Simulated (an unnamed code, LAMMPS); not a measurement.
## Li+ BF4- in gamma-butyrolactone and acetonitrile and diethyl carbonate at 480 K (102 atoms): cheaper and dearer calculations compared

One fixed geometry of Li+ BF4- in gamma-butyrolactone and acetonitrile and diethyl carbonate at 480 K (102 atoms) is solved on a ladder of settings. A setting counts as converged where the r.m.s. difference of forces stays under 1 % of the r.m.s. force.

Program: the unnamed code. Level of theory: Kohn-Sham DFT, PBE+D4, PAW (set soft_2), plane waves. Results are calculated unless marked as measured.

## 1. The starting structure

The cell holds 102 atoms: 30 C, 12 O, 50 H, 4 N, 1 B, 4 F and 1 Li. Its edges and angles: a = 10.918 Å, b = 10.918 Å, c = 10.918 Å, α = 90.0°, β = 90.0°, γ = 90.0°. 3 gamma-butyrolactone, 4 acetonitrile, 2 diethyl carbonate, 1 Li+, 1 BF4- placed at random, at 0.96 g/cm³; overlaps pushed apart, then 10 ps at 550 K with stiff harmonic cages for PF6 and BF4 with UFF radii; Joung-Cheatham ions (J. Phys. Chem. B 112, 9020 (2008)); MMFF94 bonds, angles, torsions, charges and radii (Halgren, J. Comput. Chem. 17, 490 (1996)) in harmonic and 12-6 forms; charges of ions scaled by 0.8. Snapshot after 30 ps at 480 K and fixed volume.

What the set-up can't give: The network of contacts between molecules at the start is that of the classical potential that made the cell, and needn't be the one that DFT or experiment would give. The density was typed from a rule of thumb and may lie off the real one at this temperature. Only the Γ point is sampled in the main run, in a cell whose shortest periodic width is 11 Å.

## 2. How the cell was made

A classical potential supplies the starting structure, since it reaches far longer times than DFT.

This step: classical MD, stiff harmonic cages for PF6 and BF4 with UFF radii; Joung-Cheatham ions (J. Phys. Chem. B 112, 9020 (2008)); MMFF94 bonds, angles, torsions, charges and radii (Halgren, J. Comput. Chem. 17, 490 (1996)) in harmonic and 12-6 forms; charges of ions scaled by 0.8 (LAMMPS 22 Jul 2025 - Update 4).

File in.lmp:

```
# Li+ BF4- in gamma-butyrolactone and acetonitrile and diethyl carbonate
units real
atom_style full
boundary p p p
bond_style harmonic
angle_style harmonic
dihedral_style opls
improper_style harmonic
special_bonds lj 0 0 0.5 coul 0 0 0.75
read_data data.lmp
neigh_modify delay 0 every 1 check yes one 4000
comm_modify cutoff 12.0
timestep 0.5
thermo_style custom step time temp pe press density
thermo_modify norm yes
# push overlapping molecules apart
pair_style soft 2.6
pair_coeff * * 0.0
variable a equal ramp(1,60)
fix ad all adapt 1 pair soft a * * v_a
velocity all create 550 812181 mom yes dist gaussian
fix lim all nve/limit 0.03
fix lan all langevin 550 550 50 812182 zero yes
thermo 1000
run 3000 post no
unfix ad
pair_style lj/cut/coul/long 9.0
pair_modify mix arithmetic tail yes
pair_coeff 1 1 0.0678 3.3680   # C
pair_coeff 2 2 0.0763 3.0430   # O
pair_coeff 3 3 0.0678 3.4070   # C
pair_coeff 4 4 0.0763 2.9870   # O
pair_coeff 5 5 0.0216 2.5400   # H
pair_coeff 6 6 0.0678 3.5530   # C
# [... 22 lines left out ...]
compute msd all msd com yes
thermo 7500
fix md all nvt temp 480 480 100
run 30000 post no
print "== T480: mean square displacement over the hold $(c_msd[4]:%.2f) A^2"
unfix md
uncompute msd
write_dump all custom T480.dump id type xs ys zs modify sort id
```

Started as:

```sh
lmp -in in.lmp -log none -nocite
```

Numbers of over 12 decimals in the logs are rounded to 6 here.

Log:

```text
LAMMPS (22 Jul 2025 - Update 4)
Reading data file ...
  orthogonal box = (0 0 0) to (10.91841 10.91841 10.91841)
  102 atoms
  orthogonal box = (0 0 0) to (10.91841 10.91841 10.91841)
  100 bonds
  152 angles
  140 dihedrals
  5 impropers
WARNING: Bond/angle/dihedral extent > half of periodic box length
   Step          Time           Temp          PotEng         Press         Density
         0   0              550            0.040356642    2883.055       0.96000029
      1000   500            514.50904      1.4286525      8092.431       0.96000029
      2000   1000           497.41029      1.2855746      1570.9193      0.96000029
      3000   1500           514.07159      1.3257514      9403.4705      0.96000029
WARNING: Bond/angle/dihedral extent > half of periodic box length
3000 steps with 102 atoms
PPPM initialization ...
  G vector (1/distance) = 0.28890168
  grid = 6 6 6
  estimated relative force accuracy = 3.0131478e-05
WARNING: Bond/angle/dihedral extent > half of periodic box length
   Step          Time           Temp          PotEng         Press         Density
      3000   1500           514.07159     -0.97368969    -1420.9229      0.96000029
[... 17 lines left out ...]
2000 steps with 102 atoms
WARNING: Bond/angle/dihedral extent > half of periodic box length
   Step          Time           Temp          PotEng         Press         Density
      2000   1000           539.30996     -1.6189474      110.95927      0.96000029
[... 5 lines left out ...]
WARNING: Bond/angle/dihedral extent > half of periodic box length
10000 steps with 102 atoms
WARNING: Bond/angle/dihedral extent > half of periodic box length
   Step          Time           Temp          PotEng         Press         Density
[... 4 lines left out ...]
WARNING: Bond/angle/dihedral extent > half of periodic box length
5000 steps with 102 atoms
WARNING: Bond/angle/dihedral extent > half of periodic box length
   Step          Time           Temp          PotEng         Press         Density
[... 2 lines left out ...]
     30000   29000          455.27074     -1.8721906     -14038.118      0.96000029
     37500   36500          458.36539     -1.875374       13011.621      0.96000029
     45000   44000          539.41305     -1.4038816     -10882.212      0.96000029
     47000   46000          411.26498     -1.7749495      5887.0473      0.96000029
WARNING: Bond/angle/dihedral extent > half of periodic box length
30000 steps with 102 atoms
== T480: mean square displacement over the hold 38.66 A^2
```

The input also reads data.lmp (atoms, bonds and types; not printed here).

## 3. Plane-wave single point

This run is the reference for what follows, at a cutoff of 420 eV.

File input.yaml:

```yaml
crystal:
  lattice:
    - [10.91841, 0.0, 0.0]
    - [0.0, 10.91841, 0.0]
    - [0.0, 0.0, 10.91841]
  atoms:
    - { symbol: C, position: [0.03416, 0.14619, 0.03334] }
    - { symbol: C, position: [0.92308, 0.21377, 0.0765] }
    - { symbol: O, position: [0.87386, 0.26168, 0.96624] }
    - { symbol: C, position: [0.89035, 0.38493, 0.96131] }
    - { symbol: O, position: [0.95714, 0.44627, 0.02568] }
    - { symbol: O, position: [0.84554, 0.4213, 0.85204] }
    - { symbol: C, position: [0.8809, 0.54396, 0.82176] }
    - { symbol: C, position: [0.80461, 0.56921, 0.70946] }
    - { symbol: H, position: [0.1039, 0.21658, 0.03308] }
    - { symbol: H, position: [0.0242, 0.10928, 0.94305] }
    - { symbol: H, position: [0.06164, 0.08689, 0.10303] }
    - { symbol: H, position: [0.94672, 0.27384, 0.14587] }
    - { symbol: H, position: [0.85968, 0.14177, 0.10424] }
    - { symbol: H, position: [0.86188, 0.60572, 0.90066] }
    - { symbol: H, position: [0.98289, 0.54143, 0.79962] }
    - { symbol: H, position: [0.72736, 0.506, 0.71059] }
    - { symbol: H, position: [0.86758, 0.53894, 0.63502] }
    - { symbol: H, position: [0.76034, 0.6602, 0.6912] }
    - { symbol: C, position: [0.67654, 0.23732, 0.67779] }
    - { symbol: C, position: [0.76823, 0.1998, 0.58733] }
    - { symbol: O, position: [0.8764, 0.27928, 0.59626] }
    - { symbol: C, position: [0.93836, 0.2979, 0.49318] }
    - { symbol: O, position: [0.92309, 0.24544, 0.39439] }
    - { symbol: O, position: [0.0295, 0.3815, 0.51009] }
    - { symbol: C, position: [0.05929, 0.45894, 0.40897] }
    - { symbol: C, position: [0.15656, 0.40064, 0.31795] }
    - { symbol: H, position: [0.72935, 0.29266, 0.74612] }
    - { symbol: H, position: [0.635, 0.15785, 0.72335] }
    - { symbol: H, position: [0.60359, 0.30645, 0.64101] }
    - { symbol: H, position: [0.71335, 0.21266, 0.50392] }
    - { symbol: H, position: [0.79316, 0.10504, 0.60631] }
    - { symbol: H, position: [0.96968, 0.49514, 0.36573] }
    - { symbol: H, position: [0.11092, 0.53646, 0.4453] }
    - { symbol: H, position: [0.21054, 0.33068, 0.3584] }
    - { symbol: H, position: [0.2198, 0.47109, 0.268] }
    - { symbol: H, position: [0.1042, 0.34598, 0.25156] }
    - { symbol: O, position: [0.26726, 0.93453, 0.87093] }
    - { symbol: C, position: [0.20628, 0.94608, 0.7786] }
    - { symbol: C, position: [0.23085, 0.01093, 0.66089] }
    - { symbol: C, position: [0.11636, 0.99277, 0.57914] }
    - { symbol: C, position: [0.0495, 0.8886, 0.65197] }
    - { symbol: O, position: [0.1033, 0.88316, 0.77277] }
    - { symbol: H, position: [0.24862, 0.1076, 0.68693] }
    - { symbol: H, position: [0.30747, 0.96853, 0.62068] }
    - { symbol: H, position: [0.06339, 0.07632, 0.55959] }
    - { symbol: H, position: [0.1708, 0.97944, 0.49303] }
    - { symbol: H, position: [0.94859, 0.90851, 0.64915] }
    - { symbol: H, position: [0.0657, 0.80884, 0.59565] }
    - { symbol: O, position: [0.45807, 0.90629, 0.06472] }
    - { symbol: C, position: [0.55158, 0.89999, 0.00912] }
    - { symbol: C, position: [0.57353, 0.86521, 0.87685] }
    - { symbol: C, position: [0.70908, 0.89464, 0.84547] }
    - { symbol: C, position: [0.73579, 0.97419, 0.95475] }
    - { symbol: O, position: [0.66624, 0.93008, 0.0586] }
    - { symbol: H, position: [0.55242, 0.76841, 0.88787] }
    - { symbol: H, position: [0.50994, 0.92219, 0.81449] }
    - { symbol: H, position: [0.763, 0.81138, 0.84727] }
    - { symbol: H, position: [0.71211, 0.93755, 0.74791] }
    - { symbol: H, position: [0.83366, 0.96292, 0.98524] }
    - { symbol: H, position: [0.72106, 0.07014, 0.94422] }
    - { symbol: O, position: [0.02825, 0.72237, 0.37024] }
    - { symbol: C, position: [0.92357, 0.74704, 0.37586] }
    - { symbol: C, position: [0.82433, 0.7391, 0.276] }
    - { symbol: C, position: [0.71094, 0.76047, 0.3383] }
    - { symbol: C, position: [0.74356, 0.843, 0.44334] }
    - { symbol: O, position: [0.86307, 0.78843, 0.47532] }
    - { symbol: H, position: [0.84431, 0.81061, 0.21072] }
    - { symbol: H, position: [0.81939, 0.6459, 0.23774] }
    - { symbol: H, position: [0.64104, 0.78718, 0.27022] }
    - { symbol: H, position: [0.66686, 0.67411, 0.37184] }
    - { symbol: H, position: [0.76298, 0.92485, 0.39897] }
    - { symbol: H, position: [0.6835, 0.85181, 0.52008] }
    - { symbol: C, position: [0.35089, 0.7734, 0.31852] }
    - { symbol: C, position: [0.27826, 0.86104, 0.25285] }
    - { symbol: "N", position: [0.22863, 0.93797, 0.19626] }
    - { symbol: H, position: [0.32063, 0.74533, 0.40375] }
    - { symbol: H, position: [0.44317, 0.80735, 0.33116] }
    - { symbol: H, position: [0.35383, 0.69314, 0.26156] }
    [... 18 atom lines left out ...]
    - { symbol: B, position: [0.36487, 0.26126, 0.91457] }
    - { symbol: F, position: [0.31433, 0.1451, 0.94599] }
    - { symbol: F, position: [0.29981, 0.36733, 0.88971] }
    - { symbol: F, position: [0.43136, 0.23745, 0.80718] }
    - { symbol: F, position: [0.44734, 0.2627, 0.00667] }
    - { symbol: Li, position: [0.3041, 0.98068, 0.0332] }
kpoints:
  mp_grid: { grid: [1, 1, 1] }
hamiltonian:
  xc: pbe
  dispersion: d4
scf:
  occupations: { method: fixed }
output:
  forces: true
  stress: true
  populations: true
  dos:
    method: { smearing: { sigma: 0.1 } }
    de: 0.1
    projected: { site_lists: { B: [B], C: [C], F: [F], H: [H], Li: [Li] } }
  eigenvalues: true
  write_density: true
  write_potential: true
  volumetric_format: npy
```

Started as:

```sh
dft run input.yaml --threads 4 --pin off --max-ram 8192MiB --backend cpu --events-out ev --progress --plain --runs-dir out
```

Log:

```text
Engine: dft, aarch64-unknown-linux-gnu
Pseudopotentials: kind: paw
Pseudopotential: C, paw, valence charge 4, recommended cutoff 420 eV (normal), C.paw
Pseudopotential: O, paw, valence charge 6, recommended cutoff 420 eV (normal), O.paw
Pseudopotential: H, paw, valence charge 1, recommended cutoff 420 eV (normal), H.paw
Pseudopotential: N, paw, valence charge 5, recommended cutoff 420 eV (normal), N.paw
Pseudopotential: B, paw, valence charge 3, recommended cutoff 420 eV (normal), B.paw
Pseudopotential: F, paw, valence charge 7, recommended cutoff 420 eV (normal), F.paw
Pseudopotential: Li, paw, valence charge 3, recommended cutoff 420 eV (normal), Li.paw
[... 5 lines on functional and potentials left out ...]
Crystal: 102 atoms, lattice volume = 1301.602 Å³
Basis set: ecut = 420 eV, 25413 PW (Γ), exchange–correlation on 150×150×150 points (8 copies of the dense FFT grid, shifted against one another)
Bands: 250, of which v1, the nominal top of the filled ones, is band 148 counted from 1 (147 counted from 0)
Symmetry: 1 space group operations
Space group: P1 (ITA 1), of the structure as read, at distance tolerance 1.1e-4 Å
k-points: 1
[... 15 lines on functional and potentials left out ...]
Initial density: superposition of atomic densities (neutral atoms: chi_scale 0, normalization atom), corrected by the library's trained network
Initial wavefunctions: pseudopotential atomic-orbital guess
Functional: x = pbe(κ = 0.804, μ = 0.219515), c = pbe(β = 0.066725)
SCF iter   1: F=—  HF=-20265.498036 eV  |F-HF|=—  |Δ(HF+E_count)|=         —  Δρ=4.78e-3  dr2=4.27e-1  ethr=1.77e-3  ⟨swp⟩=5.0  Hψ=874  notcnv=0  defer=99
preconditioner: auto → Resta (q_TF=auto, 2.132 Å⁻¹)  ε∞=2.3  [insulator: Δε(μ)=4.779 eV  Ē_g=15.156 eV  n_scr=202 (ndim 8)  ℏωp=17.2 eV  f_vac=0.324  ε∞_Penn≈2.3]
SCF iter   2: F=—  HF=-20265.418059 eV  |F-HF|=—  |Δ(HF+E_count)|=   8.00e-2  Δρ=2.46e-3  dr2=1.03e-1  ethr=1.44e-4  ⟨swp⟩=2.0  Hψ=425  notcnv=0  defer=100
SCF iter   3: F=—  HF=-20265.407522 eV  |F-HF|=—  |Δ(HF+E_count)|=   1.05e-2  Δρ=1.57e-3  dr2=4.15e-2  ethr=3.48e-5  ⟨swp⟩=3.0  Hψ=298  notcnv=0  defer=100
SCF iter   4: F=—  HF=-20265.399146 eV  |F-HF|=—  |Δ(HF+E_count)|=   8.38e-3  Δρ=5.47e-4  dr2=5.75e-3  ethr=1.40e-5  ⟨swp⟩=3.0  Hψ=298  notcnv=0  defer=100
SCF iter   5: F=—  HF=-20265.397761 eV  |F-HF|=—  |Δ(HF+E_count)|=   1.38e-3  Δρ=2.59e-4  dr2=1.05e-3  ethr=1.94e-6  ⟨swp⟩=2.0  Hψ=419  notcnv=0  defer=100
SCF iter   6: F=—  HF=-20265.397576 eV  |F-HF|=—  |Δ(HF+E_count)|=   1.85e-4  Δρ=1.36e-4  dr2=2.67e-4  ethr=3.54e-7  ⟨swp⟩=2.0  Hψ=299  notcnv=0  defer=100
SCF iter   7: F=—  HF=-20265.397536 eV  |F-HF|=—  |Δ(HF+E_count)|=   4.01e-5  Δρ=4.76e-5  dr2=3.10e-5  ethr=9.03e-8  ⟨swp⟩=2.0  Hψ=280  notcnv=0  defer=100
SCF iter   8: F=—  HF=-20265.396043 eV  |F-HF|=—  |Δ(HF+E_count)|=   1.49e-3  Δρ=2.00e-5  dr2=5.19e-6  ethr=1.05e-8  ⟨swp⟩=2.0  Hψ=391  notcnv=0  defer=100
SCF iter   9: F=—  HF=-20265.396043 eV  |F-HF|=—  |Δ(HF+E_count)|=   1.39e-7  Δρ=6.39e-6  dr2=6.07e-7  ethr=1.75e-9  ⟨swp⟩=2.0  Hψ=289  notcnv=0  defer=100
SCF iter  10: F=—  HF=-20265.396043 eV  |F-HF|=—  |Δ(HF+E_count)|=   6.39e-8  Δρ=3.03e-6  dr2=1.29e-7  ethr=2.05e-10  ⟨swp⟩=2.0  Hψ=298  notcnv=0  defer=100
SCF iter  11: F=-20265.396043 eV  HF=-20265.396043 eV  |F-HF|=1.05e-8  |Δ(HF+E_count)|=   1.08e-8  Δρ=1.26e-6  dr2=2.28e-8  ethr=3.38e-11  ⟨swp⟩=24.0  Hψ=2622  notcnv=0
SCF 1 converged in 11 iterations: F = -20265.396043 eV  dr2 = 2.28e-8
  greatest PAW one-centre occupation: 1.000 electrons in one spin orbital (limit 2), on the Li atom at site 101 (counted from 0), in its partial waves of l = 0
WARN: The input density's exchange-correlation potential varies sharply where the density is thin. Do not read a vacuum level from v_tot or v_xc, or from such a field of the output density. On a cell that repeats whose density bears no net charge and no dipole along the vacuum's axis use v_es (v_loc + v_h of the components); [...]
SCF converged after 11 iterations
Free energy (F): -20265.396043 eV
Harris-Foulkes:  -20265.396043 eV  (|F-HF|=1.05e-8)
Internal energy: -20265.396043 eV  (E = F + TS)
E sigma→0 (E₀):  -20265.396043 eV
Fermi energy:    -1.921778 eV
--- Per-component energies (eV) ---
  E_band       = -2757.605435
  E_kinetic    = 6938.735553
  E_local      = -26511.913928  (includes V_loc(G=0)·N_el)
  E_nonlocal   = 1948.972913
  E_hartree    = 10066.681607
  E_xc         = -3360.238019
  E_vxc        = -4233.276309  (∫ρ·V_xc dr)
  E_paw        = -6324.035644  (= ΣΔE_a)
  E_vpaw       = -1033.457093  (= ΣTr[D̂ρ^β])
  E_aug_tail   = -0.029691  (compensation charges beyond the density's cutoff)
  E_ewald      = -3019.405887
  E_disp       = -4.162948  (pairwise vdW)
  E_smearing   = -0.000000  (= −TS)
  E_closure    = 0.000000  (closes the sum)
  Σ components = -20265.396043   (vs F -20265.396043, Δ=0.00e0)
--- Forces (eV/Å), atoms counted from 1 ---
  atom   1  C      0.66723020     1.94359166     0.40088145
  atom   2  C     -0.42476861    -3.82078982    -1.72344462
  atom   3  O     -1.18401974     2.18321267     0.55980966
  atom   4  C      1.52145794    -0.81689561    -1.66100187
  atom   5  O     -0.68081949     0.11792594     0.67155752
  atom   6  O     -0.23636959    -0.04114413     1.04097352
  atom   7  C      0.38709499     0.73697838     0.03037874
  atom   8  C      0.12702044     0.17775386    -1.30280350
  atom   9  H      0.78243529     0.14359579    -0.56566424
  atom  10  H     -0.10498070    -0.63304896    -0.51009577
  atom  11  H      0.62175033    -1.75757948     1.03908461
  atom  12  H     -0.05000591     1.70889250     1.44340849
  atom  13  H     -0.63608247     0.33550865     0.57288714
  atom  14  H      0.30279547    -0.26246042    -0.30533887
[...]
atom 101  F      2.08825711     2.22514558     2.45506570
  atom 102  Li    -0.13590142     0.49563117    -0.44248478
  max |Σ_I F_I| component: 8.73e-5 eV/Å
--- Stress (GPa, compression-positive) ---
        1.587812       0.594923       0.021074
        0.594921       2.188510       0.239928
        0.021072       0.239930       2.710221
  P = ⅓ Tr σ = 2.1622 GPa (21.622 kbar)
--- Band table (eV) ---
  k-point 0: bands = ["-45.0085", "-25.0215", "-24.3499", "-24.1831", [... 234 levels ...], "9.2963", "9.3350", "9.3734", "9.4750", "9.5055", "9.5655", "9.5859", "9.6205", "9.7193", "9.7568", "9.8549", "9.8842"]
--- Löwdin populations: 102 sites ---
  site symbol       q [e]
     0      C      4.4878
     1      C      4.0585
     2      O      6.2714
[...]
101     Li      2.2266
  spilling = 0.013470 (of n_electrons = 296.000000)
```

Wall time 14 s (4 threads of Arm Neoverse V2, shared host); peak memory 1.4 GiB; 50 s of CPU time.

The program notes that the exchange-correlation potential is rough where the density is thin.

Numbers from this run:

- free energy: -20265.3960 eV
- free energy per atom: -198.6804 eV/atom
- SCF cycles: 11
- pressure: 2.162 GPa
- r.m.s. force component: 1.252 eV/Å
- longest force: 5.232 eV/Å
- Fermi energy: -1.922 eV
- gap (highest filled to lowest empty level): 4.187 eV
- spilling of the projection: 0.01347

The r.m.s. force component of 1.3 eV/Å and the pressure of 2.2 GPa set the scale for the differences below.

(Part 1 of 5 ends here.)

[Logs are printed without paths, hosts, clocks, repeated set-up lines and the standing remarks that a program may print on its own settings, such as how far it seeks lower states.]

[Hosts, paths, dates, database ids (printed as entryN), source tags and the programs' standing remarks are cut or masked in the printed files.]

[The MMFF94 radii named for the starting cell were scaled by 0.96; in molecules described by MMFF94, hydrogen bound to N, O or S took a small fixed 12-6 site in their place.]
